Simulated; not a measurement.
# GaSb (F-43m): optical mode 3, moving along [-110] against strain, fitted and tested on a withheld row

The database entry behind the starting cell differs from later determinations by our own check (about 0.4 % long), so it need not match the best structure at ambient conditions.

System: GaSb (F-43m), 1 Ga and 1 Sb in the cell. From the study “GaSb (F-43m): modes against uniaxial strain along [110]”.

Method: DFT r2SCAN, scalar-relativistic, plane waves, PAW; PAW set soft_1. Settings shared by all rows: cutoff 500 eV, Gaussian occupations, smearing width 0.02 eV. These are harmonic frequencies at zero temperature: anharmonic shifts, linewidths and thermal expansion are left out. Spin-orbit coupling is left out, which can matter for the heavy elements here. The PAW files were made for PBE; the program adapts parts of them to the functional of the run, but their partial waves stay those of PBE, an approximation that was not tested in this session. Only the zone centre was solved, so an instability at another wavevector cannot show here. The k mesh is shifted off Γ, so the gap on the mesh misses a band edge that lies there. The shift also lowers the symmetry that the program can use, which splits degenerate modes slightly; labels are left out.

Optical modes are counted from below at rest and tracked from member to member by their patterns, and modes that stay within 0.3 cm⁻¹ of each other stand once; labels, where given, are those at rest; the edges not held and the atoms are relaxed in each cell; all runs use 12×12×12 k points and Gaussian smearing of 0.02 eV.

Computed values, one withheld:

```
strain (%)  optical mode 3, moving along [-110] (cm⁻¹)
        -4                                      223.62
        -3                                      223.30
        -2                                      223.05
        -1                                      222.85
         0                                      222.66
         1                                           ?
         2                                      222.40
         3                                      222.40
         4                                      222.36
```

Q: What optical mode 3, moving along [-110] should the row at strain = 1 % hold? Fit a suitable law to the other rows.

**Law.** A mode that keeps its pattern shifts smoothly with strain, linearly at first; a cubic holds the slope and its change. In symbols, ω = c0 + c1 x + c2 x² + c3 x³, x in %, with optical mode 3, moving along [-110] in cm⁻¹.

**Fit.** Least squares on 8 rows gives c0 = 222.657, c1 = -0.15687, c2 = 0.020817 and c3 = 6.0649e-5.

```
strain (%)  computed      fit  computed − fit
        -4    223.62  223.614           0.006
        -3    223.30  223.313          -0.013
        -2    223.05  223.054          -0.004
        -1    222.85  222.835           0.015
         0    222.66  222.657           0.003
         2    222.40  222.427          -0.027
         3    222.40  222.375           0.025
         4    222.36  222.366          -0.006
```

At zero strain the mode shifts by -0.157 cm⁻¹, or -0.0705 %, for each percent of strain.

**Prediction.** At strain = 1 % the law predicts 222.521 cm⁻¹. The computed value is 222.50 cm⁻¹, 0.021 below the prediction (under 0.1 % of it). The row lies between fitted rows, so this is an interpolation. The miss is 1.4 times the rms residual of the fit, 0.015.

Wall times in the study that this comes from, which may hold more runs than are used here (r2SCAN, GaSb, 2 atoms, cutoff 500 eV), all on 4 threads of Arm Neoverse V2, shared host:

| run | k-mesh | runs | wall time |
| --- | --- | --- | --- |
| cell relaxation | 10×10×10 | 1 | 13 s |
| cell relaxation | 12×12×12 | 9 | 34 s to 2.7 min each |
| DFPT phonons | 12×12×12 | 9 | 2.1 to 6.9 min each |

[Logs are printed without paths, hosts, clocks, repeated set-up lines and the standing remarks that a program may print on its own settings, such as how far it seeks lower states.]

[Hosts, paths, dates, database ids (printed as entryN), source tags and the programs' standing remarks are cut or masked in the printed files.]
